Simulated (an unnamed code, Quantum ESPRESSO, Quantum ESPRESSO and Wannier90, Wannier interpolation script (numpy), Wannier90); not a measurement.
# Spin Hall response of MgAu

Wanted: a Wannier model of MgAu with spin–orbit coupling and its spin Hall conductivity.

Calculated with Quantum ESPRESSO and Wannier90; PBE, plane waves, spinors with spin–orbit coupling; Wannier interpolation.

Report form: the programs' logs are mostly left out.

The database entry behind the starting cell differs from later determinations by our own check (0.1 to 0.3 % short, probably kX units), so it need not match the best structure at ambient conditions.

## (1) The structure

The structure is cubic, space group Pm-3m (No. 221). The conventional cell has a = 3.259 Å, b = 3.259 Å, c = 3.259 Å, α = 90.00°, β = 90.00°, γ = 90.00°. Nearest to Mg lie 8 Au at 2.82 Å. Au has 8 Mg at 2.82 Å nearest. Farther neighbours are not listed.

The cell is taken from the Crystallography Open Database. 

## (2) The state with spin–orbit coupling

Without spin–orbit coupling the spin Hall conductivity of a non-magnetic crystal vanishes, so the run uses two-component states. It also sets the energy scale for the windows of the Wannier step.

Contents of scf.in:

```
&control
  calculation = 'scf', prefix = 'w', outdir = './tmp', pseudo_dir = './pseudo'
/
&system
  ibrav = 0, nat = 2, ntyp = 2
  ecutwfc = 71
  occupations = 'smearing', smearing = 'gauss', degauss = 0.009996
  nbnd = 45
  noncolin = .true., lspinorb = .true.
/
&electrons
  conv_thr = 1e-09, mixing_beta = 0.4, mixing_mode = 'plain', electron_maxstep = 100
/
CELL_PARAMETERS angstrom
 3.25900000 0.00000000 0.00000000
 0.00000000 3.25900000 0.00000000
 0.00000000 0.00000000 3.25900000
ATOMIC_SPECIES
 Mg 1.0 Mg.upf
 Au 1.0 Au.upf
ATOMIC_POSITIONS crystal
 Mg 0.50000000 0.50000000 0.50000000
 Au 0.00000000 0.00000000 0.00000000
K_POINTS automatic
 9 9 9 0 0 0
```

Run with:

```console
$ OMP_NUM_THREADS=1 mpirun -n 2 pw.x -nk 2 -in scf.in > scf.out
```

It took 48 s on 2 MPI ranks of Arm Neoverse V2, shared host.

Read from the output:

| Property | Result |
| --- | --- |
| Fermi energy | 14.41 eV |

The run, held to time reversal, converged; its Fermi energy lies at 14.41 eV on this program's zero.

## (3) Reference path

A path that lies mostly off the mesh serves as the test of the interpolation.

Contents of bands.in:

```
&control
  calculation = 'bands', prefix = 'w', outdir = './tmp', pseudo_dir = './pseudo', verbosity = 'low'
/
&system
  ibrav = 0, nat = 2, ntyp = 2
  ecutwfc = 71
  occupations = 'smearing', smearing = 'gauss', degauss = 0.009996
  nbnd = 45
  noncolin = .true., lspinorb = .true.
/
&electrons
  conv_thr = 1e-09, mixing_beta = 0.4, mixing_mode = 'plain', electron_maxstep = 100, diago_full_acc = .true.
/
CELL_PARAMETERS angstrom
 3.25900000 0.00000000 0.00000000
 0.00000000 3.25900000 0.00000000
 0.00000000 0.00000000 3.25900000
ATOMIC_SPECIES
 Mg 1.0 Mg.upf
 Au 1.0 Au.upf
ATOMIC_POSITIONS crystal
 Mg 0.50000000 0.50000000 0.50000000
 Au 0.00000000 0.00000000 0.00000000
K_POINTS crystal_b
6
 0.00000000 0.00000000 0.00000000 10
 0.00000000 0.50000000 0.00000000 10
 0.50000000 0.50000000 0.00000000 10
 0.00000000 0.00000000 0.00000000 10
 0.50000000 0.50000000 0.50000000 10
 0.00000000 0.50000000 0.00000000 10
```

Run with:

```console
$ OMP_NUM_THREADS=1 mpirun -n 2 pw.x -nk 2 -in bands.in > bands.out
```

It took 45 s on 2 MPI ranks; 89 s of CPU time.

## (4) States on the Wannier mesh

This interface needs every point of a uniform mesh, without symmetry, and many empty states for the outer window.

Contents of nscf.in:

```
&control
  calculation = 'nscf', prefix = 'w', outdir = './tmp', pseudo_dir = './pseudo', verbosity = 'low'
/
&system
  ibrav = 0, nat = 2, ntyp = 2
  ecutwfc = 71
  occupations = 'smearing', smearing = 'gauss', degauss = 0.009996
  nbnd = 70
  noncolin = .true., lspinorb = .true.
  nosym = .true., noinv = .true.
/
&electrons
  conv_thr = 1e-09, mixing_beta = 0.4, mixing_mode = 'plain', electron_maxstep = 100, diago_full_acc = .true.
/
CELL_PARAMETERS angstrom
 3.25900000 0.00000000 0.00000000
 0.00000000 3.25900000 0.00000000
 0.00000000 0.00000000 3.25900000
ATOMIC_SPECIES
 Mg 1.0 Mg.upf
 Au 1.0 Au.upf
ATOMIC_POSITIONS crystal
 Mg 0.50000000 0.50000000 0.50000000
 Au 0.00000000 0.00000000 0.00000000
K_POINTS crystal
64
 0.0000000000 0.0000000000 0.0000000000 0.01562500
 0.0000000000 0.0000000000 0.2500000000 0.01562500
 0.0000000000 0.0000000000 0.5000000000 0.01562500
 ... (the rest of the uniform mesh)
```

Run with:

```console
$ OMP_NUM_THREADS=1 mpirun -n 2 pw.x -nk 2 -in nscf.in > nscf.out
```

Elapsed: 1.7 min, on 2 MPI ranks; 3.4 min of CPU time.

## (5) Overlaps, projections and spin matrices

Overlaps between neighbouring points give spreads and the position operator; the spin matrices serve the spin current.

Contents of pw2wan.in:

```
&inputpp
  outdir = './tmp', prefix = 'w', seedname = 'w'
  write_mmn = .true., write_amn = .true., write_spn = .true., spn_formatted = .true.
/
```

Run with:

```console
$ OMP_NUM_THREADS=1 mpirun -n 2 pw2wannier90.x -in pw2wan.in > pw2wannier90.out
```

Elapsed: 25 s, on 2 MPI ranks.

## (6) Wannier90

The subspace is chosen for smoothness across the zone with the frozen states kept; with no localisation steps the functions are the projections of the trial orbitals on that subspace.

Contents of w.win:

```
num_wann = 26
num_bands = 54
exclude_bands = 1-16
dis_win_max = 43.99
dis_froz_max = 17.41
dis_num_iter = 40
dis_conv_tol = 1e-7
dis_mix_ratio = 0.8
num_iter = 0
conv_tol = 1e-6
conv_window = 4
num_print_cycles = 50
guiding_centres = true
spinors = true
spn_formatted = true
write_u_matrices = true
begin projections
f=0.500000,0.500000,0.500000:s;p
f=0.000000,0.000000,0.000000:s;p;d
end projections
begin unit_cell_cart
ang
 3.25900000 0.00000000 0.00000000
 0.00000000 3.25900000 0.00000000
 0.00000000 0.00000000 3.25900000
end unit_cell_cart
begin atoms_frac
Mg 0.50000000 0.50000000 0.50000000
Au 0.00000000 0.00000000 0.00000000
end atoms_frac
mp_grid = 4 4 4
begin kpoints
 0.0000000000 0.0000000000 0.0000000000
 0.0000000000 0.0000000000 0.2500000000
 0.0000000000 0.0000000000 0.5000000000
 ... (the rest of the uniform mesh)
end kpoints
```

Run with:

```console
$ OMP_NUM_THREADS=1 mpirun -n 2 wannier90.x w > wannier90.out
```

Wannier90's subspace iteration was stopped at its cap, which is common practice; the check of the interpolation is the first test of the model.

Read from the output:

* gauge-invariant spread: 24.37 Å²
* diagonal spread: 0.001022 Å²
* off-diagonal spread: 16.46 Å²
* total spread: 40.84 Å²

## (7) Check of the interpolation

Before any sum the model is held against the path.

Contents of w.win:

```
(the same file with)
geninterp = true
```

Run with:

```console
$ OMP_NUM_THREADS=1 postw90.x w > geninterp.out
```

Wannier model against the run's bands. The electronic bands at the labelled points (eV, zero at the Fermi level; # counts the bands kept):

| point | #9 | #10 | #11 | #12 | #13 | #14 | #15 | #16 |
| --- | --- | --- | --- | --- | --- | --- | --- | --- |
| Γ | -3.43 | -3.43 | 4.57 | 4.57 | 5.71 | 5.71 | 5.71 | 5.71 |
| halfway | -3.62 | -3.62 | 0.98 | 0.98 | 6.61 | 6.61 | 7.39 | 7.39 |
| X | -3.68 | -3.68 | -2.41 | -2.41 | 10.47 | 10.47 | 11.93 | 11.93 |
| halfway | -2.70 | -2.70 | -2.33 | -2.33 | 4.36 | 4.36 | 7.24 | 7.24 |
| M | -1.74 | -1.74 | -1.07 | -1.07 | -0.56 | -0.56 | 4.50 | 4.50 |
| halfway | -3.89 | -3.89 | 1.62 | 1.62 | 2.39 | 2.39 | 8.68 | 8.68 |
| Γ | -3.43 | -3.43 | 4.57 | 4.57 | 5.71 | 5.71 | 5.71 | 5.71 |
| halfway | -4.09 | -4.09 | 2.67 | 2.67 | 3.40 | 3.40 | 3.81 | 3.81 |
| R | 0.91 | 0.91 | 2.41 | 2.41 | 2.41 | 2.41 | 2.56 | 2.56 |
| halfway | -2.17 | -2.17 | -1.31 | -1.31 | 5.55 | 5.55 | 6.45 | 6.45 |
| X | -3.68 | -3.68 | -2.41 | -2.41 | 10.47 | 10.47 | 11.93 | 11.93 |

The same for DFT:

| point | #9 | #10 | #11 | #12 | #13 | #14 | #15 | #16 |
| --- | --- | --- | --- | --- | --- | --- | --- | --- |
| Γ | -3.43 | -3.43 | 4.57 | 4.57 | 5.71 | 5.71 | 5.71 | 5.71 |
| X | -3.68 | -3.68 | -2.41 | -2.41 | 7.51 | 7.51 | 7.92 | 7.92 |
| M | -1.74 | -1.74 | -1.07 | -1.07 | -0.56 | -0.56 | 4.00 | 4.00 |
| Γ | -3.43 | -3.43 | 4.57 | 4.57 | 5.71 | 5.71 | 5.71 | 5.71 |
| R | 0.91 | 0.91 | 2.41 | 2.41 | 2.41 | 2.41 | 2.56 | 2.56 |
| X | -3.68 | -3.68 | -2.41 | -2.41 | 7.51 | 7.51 | 7.92 | 7.92 |

Read from the output:

```
miss along the path near the Fermi energy, r.m.s.  : 0.1052 eV
miss along the path near the Fermi energy, largest : 0.2629 eV
```

## (8) Berry-phase sums

The spin Berry curvature peaks sharply where spin–orbit coupling splits states near the Fermi energy, so the sum is repeated on finer meshes, and a temperature smooths the occupation step.

A script takes Wannier90's subspace and gauge as they are, with no iterations of its own, and reads the exact spin matrices. Pairs of states closer than 0.02 eV are damped in the spin and orbital sums (the key broadening serves the optics alone). Meshes are rounded to multiples of the Wannier mesh, and the results are averaged over the point group, which imposes its zeros and equalities. The key l_leaves_out drops the listed p shells from the orbital operator. 

Contents of berry.in:

```
seed = w
model = wannier90
reduce_mesh = true
fermi_energy = 14.40779
temperature = 300
threads = 2
electrons = 13
meshes = 32 32 32  64 64 64  96 96 96
outer_window = 5.04 43.99
frozen_window = 5.04 17.41
l_leaves_out = 2 4  # p shells of the metals
broadening = 0.2
```

Run with:

```console
$ python berry.py berry.in
```

The job ended after 45 s (2 threads; peak memory 0.21 GiB).

The model misses the run's bands near the Fermi energy by more than 50 meV r.m.s. or 400 meV, so its sums are not taken as properties.

Numbers from this step:

```yaml
least_singular_value_of_the_projections: 0.2409
miss_along_the_path_near_the_fermi_energy_r_m_s: 0.1052 eV
miss_along_the_path_near_the_fermi_energy_largest: 0.2629 eV
```

## (9) Spin Hall conductivity by postw90

postw90 gives one component by its own formula, as a check of size and sign.

Contents of w.win:

```
(the same file with)
berry = true
berry_task = shc
shc_method = qiao
berry_kmesh = 20 20 20
shc_alpha = 1
shc_beta = 2
shc_gamma = 3
kubo_adpt_smr = false
kubo_smr_fixed_en_width = 0.1
fermi_energy_min = 13.4078
fermi_energy_max = 15.4078
fermi_energy_step = 0.1
```

Run with:

```console
$ OMP_NUM_THREADS=1 mpirun -n 2 postw90.x w > shc.out
```

T = 0 K, mesh [20, 20, 20]. Spin Hall conductivity, z:xy against shift of the Fermi energy, zero at the Fermi energy typed for the model:

| shift of the Fermi energy (eV) | spin Hall conductivity, z:xy ((hbar/e) S/cm) |
| --- | --- |
| -1.000 | 398 |
| -0.900 | 330 |
| -0.800 | 332 |
| -0.700 | 153 |
| -0.600 | 188 |
| -0.500 | 222 |
| -0.400 | 336 |
| -0.300 | 338 |
| -0.200 | 353 |
| -0.100 | 339 |
| 0.000 | 328 |
| 0.100 | 214 |
| 0.200 | 256 |
| 0.300 | 269 |
| 0.400 | 289 |
| 0.500 | 288 |
| 0.600 | 260 |
| 0.700 | 282 |
| 0.800 | 301 |
| 0.900 | 270 |
| 1.000 | 236 |

The scan is centred on the Fermi energy typed for the model. At zero temperature and on this coarse mesh it is a rough check.

## (10) Outcome

| Property | Result |
| --- | --- |
| Hall conductivities | none obtained |

**Reading.** No Hall value is taken from this chain: the model missed its limits, as told above.

[Logs and program files are shortened in this print: banners, set-up blocks, solver, clock and traceback lines can be left out without a mark of their own.]

[Logs are printed without paths, hosts, clocks, repeated set-up lines and the standing remarks that a program may print on its own settings, such as how far it seeks lower states.]

[Hosts, paths, dates, database ids (printed as entryN), source tags and the programs' standing remarks are cut or masked in the printed files.]

[Where a cell is said to come from a database of computed structures, the database is the Materials Project.]

[Lattice constants of own cells that a recipe calls measured were typed without a cited source.]

[This study's Quantum ESPRESSO runs used version 7.5.]
